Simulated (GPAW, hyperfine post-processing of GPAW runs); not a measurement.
# VF4: isotropic lines and sites in a paramagnetic 19F spectrum

Calculated values: DFT, revPBE+U, plane-wave PAW, GPAW setups, collinear spin, scalar-relativistic (GPAW), contact and point-dipole shifts scaled to 340 K with Θ = 0 K (a pure Curie law); spin-only moments, above the ordering temperature.

```
V F
1.0
    -0.06218    0.00000    6.04617
     2.83198   -3.77089    0.00000
     2.83198    3.77089    0.00000
V F
2 8
Direct
  0.00000 0.00000 0.00000
  0.50000 0.00000 0.00000
  0.00000 0.23532 0.76468
  0.50000 0.23532 0.76468
  0.24783 0.77711 0.77711
  0.74783 0.77711 0.77711
  0.25217 0.22289 0.22289
  0.75217 0.22289 0.22289
  0.00000 0.76468 0.23532
  0.50000 0.76468 0.23532
```

19F MAS at 4.7 T (188.4 MHz), 30 kHz, 340 K; contact and dipolar shift alone, no orbital or quadrupolar part; lines under 1.5 % of the strongest are left out. NMR lines, with heights relative to the strongest:

```
position (ppm)  intensity
        -111.4        5.7
         -26.2        1.6
          47.8         41
         133.0        7.8
         207.1        100
         292.3         30
         366.4         49
         451.6         50
         525.6         20
         610.8         88
         684.9         45
         770.1         87
         844.2         17
         929.4         19
        1003.4        7.4
        1088.6        4.3
        1162.7        1.7
```

Q: Find the isotropic shifts among the lines and assign them to the F sites.

Sidebands are spaced by 159 ppm (the spinning rate over the resonance of 188.4 MHz). An isotropic line need not be the tallest: it is the area-weighted centre of its own family of sidebands, and the one that stays put when the rate is changed. Isotropic shifts: 366 ppm for atom 3 and the 3 atoms equivalent to it (bonded to 1 V at 1.77 Å), reduced anisotropy 619 ppm; 611 ppm for atom 5 and the 3 atoms equivalent to it (bonded to 2 V at 1.97 Å), reduced anisotropy -440 ppm. The families' total areas stand as 1:1; where areas are equal the match rests on the calculation.

Run time: 53 s on 4 MPI ranks of Arm Neoverse V1, shared host (GPAW, SCF, revPBE+U, spin-polarised, VF4, 10 atoms, k-mesh 3×4×4, cutoff 500 eV).

[Logs are printed without paths, hosts, clocks, repeated set-up lines and the standing remarks that a program may print on its own settings, such as how far it seeks lower states.]

[Hosts, paths, dates, database ids (printed as entryN), source tags and the programs' standing remarks are cut or masked in the printed files.]
